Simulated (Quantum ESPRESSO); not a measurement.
## CuCl (Nantokite): zone-centre phonons

Aim: the zone-centre modes of CuCl (Nantokite).

Method: DFT LDA, scalar-relativistic, plane waves, GBRV ultrasoft pseudopotentials, in Quantum ESPRESSO 7.5.

The database entry behind the starting cell differs from later determinations by our own check (0.1 to 0.3 % short, probably kX units), so it need not match the best structure at ambient conditions.

## (1) Starting point

Symmetry: F-43m, No. 216, cubic system. Conventional cell: a = 5.406 Å, b = 5.406 Å, c = 5.406 Å, α = 90.00°, β = 90.00°, γ = 90.00°. Nearest to Cu lie 4 Cl at 2.34 Å. Cl has 4 Cu at 2.34 Å nearest. Farther neighbours and most contacts between anions are not listed.

Coordinates:

```cif
data_structure
_symmetry_space_group_name_H-M 'P 1'
_symmetry_Int_Tables_number 1
_cell_length_a 3.8224
_cell_length_b 3.8224
_cell_length_c 3.8224
_cell_angle_alpha 60.000
_cell_angle_beta 60.000
_cell_angle_gamma 60.000
_cell_volume 39.49
loop_
_atom_site_label
_atom_site_type_symbol
_atom_site_fract_x
_atom_site_fract_y
_atom_site_fract_z
_atom_site_occupancy
Cu1 Cu 0.00000 0.00000 0.00000 1
Cl2 Cl 0.25000 0.25000 0.25000 1
```

## (2) A first look

Before anything dear is run, a loose run with smearing shows whether this is a metal and how far the cell is from rest.

File probe.in:

```
&CONTROL
  calculation = 'scf'
  prefix      = 'x'
  outdir      = './tmp'
  pseudo_dir  = './pseudo'
  tprnfor     = .true.
  tstress     = .true.
  verbosity   = 'high'
/
&SYSTEM
  ibrav       = 0
  nat         = 2
  ntyp        = 2
  ecutwfc     = 45.0
  ecutrho     = 270.0
  occupations = 'smearing'
  smearing    = 'gaussian'
  degauss     = 0.01
/
&ELECTRONS
  conv_thr         = 1.0d-07
  mixing_beta      = 0.7
  electron_maxstep = 100
/
ATOMIC_SPECIES
 Cu     63.5460  Cu.upf
 Cl     35.4500  Cl.upf
CELL_PARAMETERS angstrom
     0.000000000    2.702850000    2.702850000
     2.702850000    0.000000000    2.702850000
     2.702850000    2.702850000    0.000000000
ATOMIC_POSITIONS crystal
 Cu     0.000000000   0.000000000   0.000000000
 Cl     0.250000000   0.250000000   0.250000000
K_POINTS automatic
 6 6 6 0 0 0
```

Run with:

```console
$ OMP_NUM_THREADS=1 mpirun -n 4 pw.x -nk 4 -in probe.in > probe.out
```

Log:

```text
[banners, grids, parts of the stress and lines that vanish by symmetry left out]
Program PWSCF v.7.5
     Message from routine setup:
     using ibrav=0 with symmetry is DISCOURAGED, use correct ibrav instead
[...]
kinetic-energy cutoff     =      45.0000  Ry
     charge density cutoff     =     270.0000  Ry
     scf convergence threshold =      1.0E-07
[...]
Exchange-correlation=  SLA  PZ   NOGX NOGC
                           (   1   1   0   0   0   0   0)
[...]
24 Sym. Ops. (no inversion) found
[...]
(     0          1          0      )
                  (     0          0          1      )
[...]
( -0.0000000  1.0000000  0.0000000 )
                  ( -0.0000000  0.0000000  1.0000000 )
[...]
(     1          0         -1      )
                  (     0          0         -1      )
[...]
(  0.0000000  1.0000000 -0.0000000 )
[...]
(     1         -1          0      )
                  (     0         -1          0      )
[...]
(  0.0000000 -0.0000000  1.0000000 )
                  (  0.0000000 -1.0000000  0.0000000 )
[...]
number of k points=    16  Gaussian smearing, width (Ry)=  0.0100
[...]
End of self-consistent calculation
[...]
the Fermi energy is     7.0301 ev
!    total energy              =    -436.88674696 Ry
[...]
convergence has been achieved in   9 iterations
[...]
atom    1 type  1   force =    -0.00000000    0.00000000    0.00000000
     atom    2 type  2   force =     0.00000000    0.00000000   -0.00000000
[...]
Total force =     0.000000     Total SCF correction =     0.000000
[...]
total   stress  (Ry/bohr**3)                   (kbar)     P=      -69.16
[...]
XML data file, charge density, pseudopotentials, collected wavefunctions

   JOB DONE.
```

Run time: 2.8 s. Hardware: 4 MPI ranks of Arm Neoverse V2, shared host; 9.8 s of CPU time.

Read from the output:

```yaml
volume_per_atom: 19.75 Å³
pressure: -6.916 GPa
gap_on_the_k_mesh: 0.3858 eV
```

A gap of 0.39 eV opens on this mesh, so the crystal is taken as an insulator; the start stands at -6.9 GPa.

## (3) Relaxing the cell and atoms

Frequencies change by per cents with a per cent of volume, so the structure is first brought to rest at this level of theory.

File relax.in:

```
&CONTROL
  calculation   = 'vc-relax'
  prefix        = 'x'
  outdir        = './tmp'
  pseudo_dir    = './pseudo'
  tprnfor       = .true.
  tstress       = .true.
  forc_conv_thr = 2.0d-05
  etot_conv_thr = 1.0d-07
  nstep         = 40
/
&SYSTEM
  ibrav       = 0
  nat         = 2
  ntyp        = 2
  ecutwfc     = 45.0
  ecutrho     = 270.0
  occupations = 'fixed'
  nbnd        = 15
/
&ELECTRONS
  conv_thr         = 1.0d-11
  mixing_beta      = 0.7
  electron_maxstep = 100
/
&IONS
/
&CELL
  press_conv_thr = 0.2
/
ATOMIC_SPECIES
 Cu     63.5460  Cu.upf
 Cl     35.4500  Cl.upf
CELL_PARAMETERS angstrom
     0.000000000    2.702850000    2.702850000
     2.702850000    0.000000000    2.702850000
     2.702850000    2.702850000    0.000000000
ATOMIC_POSITIONS crystal
 Cu     0.000000000   0.000000000   0.000000000
 Cl     0.250000000   0.250000000   0.250000000
K_POINTS automatic
 10 10 10 0 0 0
```

Run with:

```console
$ OMP_NUM_THREADS=1 mpirun -n 4 pw.x -nk 4 -in relax.in > relax.out
```

Log:

```text
[banners, grids, parts of the stress and lines that vanish by symmetry left out]
[banner, memory and clock lines left out]
Program PWSCF v.7.5

[...]
kinetic-energy cutoff     =      45.0000  Ry
     charge density cutoff     =     270.0000  Ry
     scf convergence threshold =      1.0E-11
[...]
energy convergence thresh.=      1.0E-07
     force convergence thresh. =      2.0E-05
     press convergence thresh. =      2.0E-01
     Exchange-correlation=  SLA  PZ   NOGX NOGC
                           (   1   1   0   0   0   0   0)
[...]
24 Sym. Ops. (no inversion) found
[...]
number of k points=    47
[...]
End of self-consistent calculation
[...]
highest occupied, lowest unoccupied level (ev):     6.8115    7.1990
!    total energy              =    -436.88683695 Ry
[...]
convergence has been achieved in  18 iterations
[...]
atom    1 type  1   force =    -0.00000000   -0.00000000    0.00000000
     atom    2 type  2   force =     0.00000000    0.00000000   -0.00000000
     Total force =     0.000000     Total SCF correction =     0.000000
[...]
total   stress  (Ry/bohr**3)                   (kbar)     P=      -64.55
[...]
number of bfgs steps    =   0
[...]
CELL_PARAMETERS (angstrom)
[...]
ATOMIC_POSITIONS (crystal)
Cu               0.0000000000        0.0000000000       -0.0000000000
Cl               0.2500000000        0.2500000000        0.2500000000
[...]
New effective cutoffs (rho, wfc):  275.37   45.99
[...]
End of self-consistent calculation
[...]
highest occupied, lowest unoccupied level (ev):     7.2586    7.7087
!    total energy              =    -436.89022787 Ry
[...]
convergence has been achieved in  12 iterations
[...]
atom    1 type  1   force =     0.00000000    0.00000000   -0.00000000
     atom    2 type  2   force =     0.00000000    0.00000000    0.00000000
     Total force =     0.000000     Total SCF correction =     0.000000
[...]
total   stress  (Ry/bohr**3)                   (kbar)     P=      -50.39
[...]
number of bfgs steps    =   1
[...]
CELL_PARAMETERS (angstrom)
[...]
ATOMIC_POSITIONS (crystal)
Cu              -0.0000000000       -0.0000000000        0.0000000000
Cl               0.2500000000        0.2500000000        0.2500000000
[...]
New effective cutoffs (rho, wfc):  284.77   47.56
[...]
End of self-consistent calculation
[...]
highest occupied, lowest unoccupied level (ev):     7.9687    8.5235
!    total energy              =    -436.89341081 Ry
[...]
convergence has been achieved in  19 iterations
[...]
atom    1 type  1   force =    -0.00000000   -0.00000000    0.00000000
     atom    2 type  2   force =    -0.00000000    0.00000000   -0.00000000
     Total force =     0.000000     Total SCF correction =     0.000000
[...]
total   stress  (Ry/bohr**3)                   (kbar)     P=      -22.31
[...]
number of bfgs steps    =   2
[...]
CELL_PARAMETERS (angstrom)
[...]
ATOMIC_POSITIONS (crystal)
[...]
New effective cutoffs (rho, wfc):  292.13   48.79
[...]
End of self-consistent calculation
[...]
highest occupied, lowest unoccupied level (ev):     8.5341    9.1758
!    total energy              =    -436.89396870 Ry
[...]
total   stress  (Ry/bohr**3)                   (kbar)     P=        5.07
[...]
number of bfgs steps    =   3
[...]
CELL_PARAMETERS (angstrom)
[...]
ATOMIC_POSITIONS (crystal)
[...]
New effective cutoffs (rho, wfc):  290.77   48.57
[...]
End of self-consistent calculation
[...]
highest occupied, lowest unoccupied level (ev):     8.4294    9.0548
!    total energy              =    -436.89400179 Ry
[...]
convergence has been achieved in  11 iterations
[...]
atom    1 type  1   force =     0.00000000    0.00000000   -0.00000000
     atom    2 type  2   force =     0.00000000   -0.00000000    0.00000000
     Total force =     0.000000     Total SCF correction =     0.000000
[...]
total   stress  (Ry/bohr**3)                   (kbar)     P=       -0.34
[...]
number of bfgs steps    =   4
[...]
CELL_PARAMETERS (angstrom)
[...]
ATOMIC_POSITIONS (crystal)
[...]
New effective cutoffs (rho, wfc):  290.86   48.58
[...]
End of self-consistent calculation
[...]
highest occupied, lowest unoccupied level (ev):     8.4361    9.0625
!    total energy              =    -436.89400191 Ry
[...]
convergence has been achieved in   8 iterations
[...]
atom    1 type  1   force =    -0.00000000    0.00000000   -0.00000000
     atom    2 type  2   force =    -0.00000000    0.00000000   -0.00000000
     Total force =     0.000000     Total SCF correction =     0.000000
[...]
total   stress  (Ry/bohr**3)                   (kbar)     P=       -0.01
[...]
number of bfgs steps    =   5
[...]
small trust_radius: resetting bfgs history
[...]
CELL_PARAMETERS (angstrom)
[...]
ATOMIC_POSITIONS (crystal)
[...]
New effective cutoffs (rho, wfc):  290.86   48.58
[...]
End of self-consistent calculation
[...]
highest occupied, lowest unoccupied level (ev):     8.4362    9.0627
!    total energy              =    -436.89400191 Ry
[...]
convergence has been achieved in   4 iterations
[...]
atom    1 type  1   force =    -0.00000000   -0.00000000   -0.00000000
     atom    2 type  2   force =     0.00000000    0.00000000    0.00000000
     Total force =     0.000000     Total SCF correction =     0.000000
[...]
total   stress  (Ry/bohr**3)                   (kbar)     P=       -0.01
[...]
bfgs converged in   7 scf cycles and   6 bfgs steps
[...]
End of BFGS Geometry Optimization
     Final enthalpy           =    -436.8940019138 Ry
     File ./tmp/x.bfgs deleted, as requested
[...]
CELL_PARAMETERS (angstrom)
[...]
ATOMIC_POSITIONS (crystal)
Cu              -0.0000000000       -0.0000000000        0.0000000000
Cl               0.2500000000        0.2500000000        0.2500000000
[...]
Final scf calculation at the relaxed structure.
[...]
kinetic-energy cutoff     =      45.0000  Ry
     charge density cutoff     =     270.0000  Ry
     scf convergence threshold =      1.0E-13
[...]
press convergence thresh. =      2.0E-01
     Exchange-correlation=  SLA  PZ   NOGX NOGC
                           (   1   1   0   0   0   0   0)
[...]
24 Sym. Ops. (no inversion) found
[...]
number of k points=    47
[...]
c_bands:  1 eigenvalues not converged
     c_bands:  1 eigenvalues not converged
     c_bands:  1 eigenvalues not converged
[...]
End of self-consistent calculation
[...]
highest occupied, lowest unoccupied level (ev):     8.4361    9.0627
!    total energy              =    -436.89308309 Ry
[...]
convergence has been achieved in  21 iterations
[...]
atom    1 type  1   force =    -0.00000000    0.00000000    0.00000000
     atom    2 type  2   force =     0.00000000   -0.00000000   -0.00000000
     Total force =     0.000000     Total SCF correction =     0.000000
[...]
total   stress  (Ry/bohr**3)                   (kbar)     P=        1.45
[...]
XML data file, charge density, pseudopotentials, collected wavefunctions
```

Wall time 38 s (4 MPI ranks).

Step by step:

```
step  energy less that of the first step (eV)  largest force (eV/Å)  pressure (GPa)  volume (Å³)
   1                                   0.0000                0.0000           -6.46        39.49
   2                                  -0.0461                0.0000           -5.04        38.21
   3                                  -0.0894                0.0000           -2.23        36.33
   4                                  -0.0970                0.0000            0.51        34.97
   5                                  -0.0975                0.0000           -0.03        35.21
   6                                  -0.0975                0.0000            0.00        35.20
   7                                  -0.0975                0.0000            0.00        35.19
   8                                  -0.0850                0.0000            0.14        35.19
```

```
conventional cell, symmetrised  before  after   change
                         a (Å)   5.406  5.202   -3.8 %
                         b (Å)   5.406  5.202   -3.8 %
                         c (Å)   5.406  5.202   -3.8 %
              volume (Å³/atom)   19.75  17.60  -10.9 %
```

Final coordinates:

```
Cu Cl
1.0
     0.00000    2.60106    2.60106
     2.60106    0.00000    2.60106
     2.60106    2.60106    0.00000
Cu Cl
1 1
Direct
  0.00000 0.00000 0.00000
  0.25000 0.25000 0.25000
```

The last row of the table of steps is pw.x's closing run on a basis chosen anew for the final cell, so its energy can jump.

Numbers from this step:

```yaml
volume_per_atom: 17.60 Å³
pressure: 0.145 GPa
gap_on_the_k_mesh: 0.6266 eV
```

The volume changes by -10.9 % from the cell with which this run began.

## (4) Relaxing the cell and atoms

A variable-cell run keeps the plane waves of its start, so its end shows a stress on a fresh basis; a second run from that cell removes it.

Edit relax.in of step 3 so:

```diff
@@ -34,5 +34,5 @@
 CELL_PARAMETERS angstrom
-     0.000000000    2.702850000    2.702850000
-     2.702850000    0.000000000    2.702850000
-     2.702850000    2.702850000    0.000000000
+     0.000000000    2.601055084    2.601055084
+     2.601055084    0.000000000    2.601055084
+     2.601055084    2.601055084    0.000000000
 ATOMIC_POSITIONS crystal
```

Log:

```text
[banners, grids, parts of the stress and lines that vanish by symmetry left out]
[banner, memory and clock lines left out]
Program PWSCF v.7.5

[...]
kinetic-energy cutoff     =      45.0000  Ry
     charge density cutoff     =     270.0000  Ry
     scf convergence threshold =      1.0E-11
[...]
energy convergence thresh.=      1.0E-07
     force convergence thresh. =      2.0E-05
     press convergence thresh. =      2.0E-01
     Exchange-correlation=  SLA  PZ   NOGX NOGC
                           (   1   1   0   0   0   0   0)
[...]
24 Sym. Ops. (no inversion) found
[...]
number of k points=    47
[...]
End of self-consistent calculation
[...]
highest occupied, lowest unoccupied level (ev):     8.4361    9.0627
!    total energy              =    -436.89308309 Ry
[...]
convergence has been achieved in  14 iterations
[...]
atom    1 type  1   force =    -0.00000000    0.00000000    0.00000000
     atom    2 type  2   force =     0.00000000   -0.00000000   -0.00000000
     Total force =     0.000000     Total SCF correction =     0.000000
[...]
total   stress  (Ry/bohr**3)                   (kbar)     P=        1.49
[...]
number of bfgs steps    =   0
[...]
CELL_PARAMETERS (angstrom)
[...]
ATOMIC_POSITIONS (crystal)
Cu               0.0000000000       -0.0000000000       -0.0000000000
Cl               0.2500000000        0.2500000000        0.2500000000
[...]
New effective cutoffs (rho, wfc):  269.48   44.96
[...]
End of self-consistent calculation
[...]
highest occupied, lowest unoccupied level (ev):     8.4248    9.0496
!    total energy              =    -436.89308589 Ry
[...]
convergence has been achieved in   7 iterations
[...]
atom    1 type  1   force =     0.00000000    0.00000000    0.00000000
     atom    2 type  2   force =     0.00000000    0.00000000   -0.00000000
     Total force =     0.000000     Total SCF correction =     0.000000
[...]
total   stress  (Ry/bohr**3)                   (kbar)     P=        0.81
[...]
number of bfgs steps    =   1
[...]
CELL_PARAMETERS (angstrom)
[...]
ATOMIC_POSITIONS (crystal)
Cu               0.0000000000       -0.0000000000       -0.0000000000
Cl               0.2500000000        0.2500000000        0.2500000000
[...]
New effective cutoffs (rho, wfc):  269.33   44.94
[...]
End of self-consistent calculation
[...]
highest occupied, lowest unoccupied level (ev):     8.4123    9.0352
!    total energy              =    -436.89308668 Ry
[...]
convergence has been achieved in  12 iterations
[...]
atom    1 type  1   force =     0.00000000   -0.00000000    0.00000000
     atom    2 type  2   force =     0.00000000    0.00000000    0.00000000
     Total force =     0.000000     Total SCF correction =     0.000000
[...]
total   stress  (Ry/bohr**3)                   (kbar)     P=        0.28
[...]
number of bfgs steps    =   2
[...]
CELL_PARAMETERS (angstrom)
[...]
ATOMIC_POSITIONS (crystal)
Cu              -0.0000000000        0.0000000000       -0.0000000000
Cl               0.2500000000        0.2500000000        0.2500000000
[...]
New effective cutoffs (rho, wfc):  269.25   44.92
[...]
End of self-consistent calculation
[...]
highest occupied, lowest unoccupied level (ev):     8.4058    9.0276
!    total energy              =    -436.89308676 Ry
[...]
convergence has been achieved in   8 iterations
[...]
atom    1 type  1   force =     0.00000000    0.00000000    0.00000000
     atom    2 type  2   force =     0.00000000    0.00000000    0.00000000
     Total force =     0.000000     Total SCF correction =     0.000000
[...]
total   stress  (Ry/bohr**3)                   (kbar)     P=       -0.03
[...]
bfgs converged in   4 scf cycles and   3 bfgs steps
[...]
End of BFGS Geometry Optimization
     Final enthalpy           =    -436.8930867632 Ry
     File ./tmp/x.bfgs deleted, as requested
[...]
CELL_PARAMETERS (angstrom)
[...]
ATOMIC_POSITIONS (crystal)
Cu              -0.0000000000        0.0000000000       -0.0000000000
Cl               0.2500000000        0.2500000000        0.2500000000
[...]
Final scf calculation at the relaxed structure.
[...]
kinetic-energy cutoff     =      45.0000  Ry
     charge density cutoff     =     270.0000  Ry
     scf convergence threshold =      1.0E-13
[...]
press convergence thresh. =      2.0E-01
     Exchange-correlation=  SLA  PZ   NOGX NOGC
                           (   1   1   0   0   0   0   0)
[...]
24 Sym. Ops. (no inversion) found
[...]
number of k points=    47
[...]
c_bands:  1 eigenvalues not converged
     c_bands:  1 eigenvalues not converged
     c_bands:  1 eigenvalues not converged
     c_bands:  1 eigenvalues not converged
[...]
End of self-consistent calculation
[...]
highest occupied, lowest unoccupied level (ev):     8.4058    9.0276
!    total energy              =    -436.89310368 Ry
[...]
convergence has been achieved in  18 iterations
[...]
atom    1 type  1   force =     0.00000000    0.00000000    0.00000000
     atom    2 type  2   force =     0.00000000    0.00000000    0.00000000
     Total force =     0.000000     Total SCF correction =     0.000000
[...]
total   stress  (Ry/bohr**3)                   (kbar)     P=       -0.11
[...]
XML data file, charge density, pseudopotentials, collected wavefunctions
```

It took 25 s on 4 MPI ranks.

Little changed from the start: no atom moved by 0.005 Å and no cell edge by 0.1 %.

The last row of the table of steps is pw.x's closing run on a basis chosen anew for the final cell, so its energy can jump.

Numbers from this step:

| Quantity | Value |
| --- | --- |
| volume per atom | 17.63 Å³ |
| pressure | -0.01100 GPa |
| gap on the k-mesh | 0.6218 eV |

The volume changes by +0.2 % from the cell with which this run began.

[end of part 1 of 3]

[Host names and launcher messages were left out of these logs when they were recorded.]

[Logs are printed without paths, hosts, clocks, repeated set-up lines and the standing remarks that a program may print on its own settings, such as how far it seeks lower states.]

[Hosts, paths, dates, database ids (printed as entryN), source tags and the programs' standing remarks are cut or masked in the printed files.]
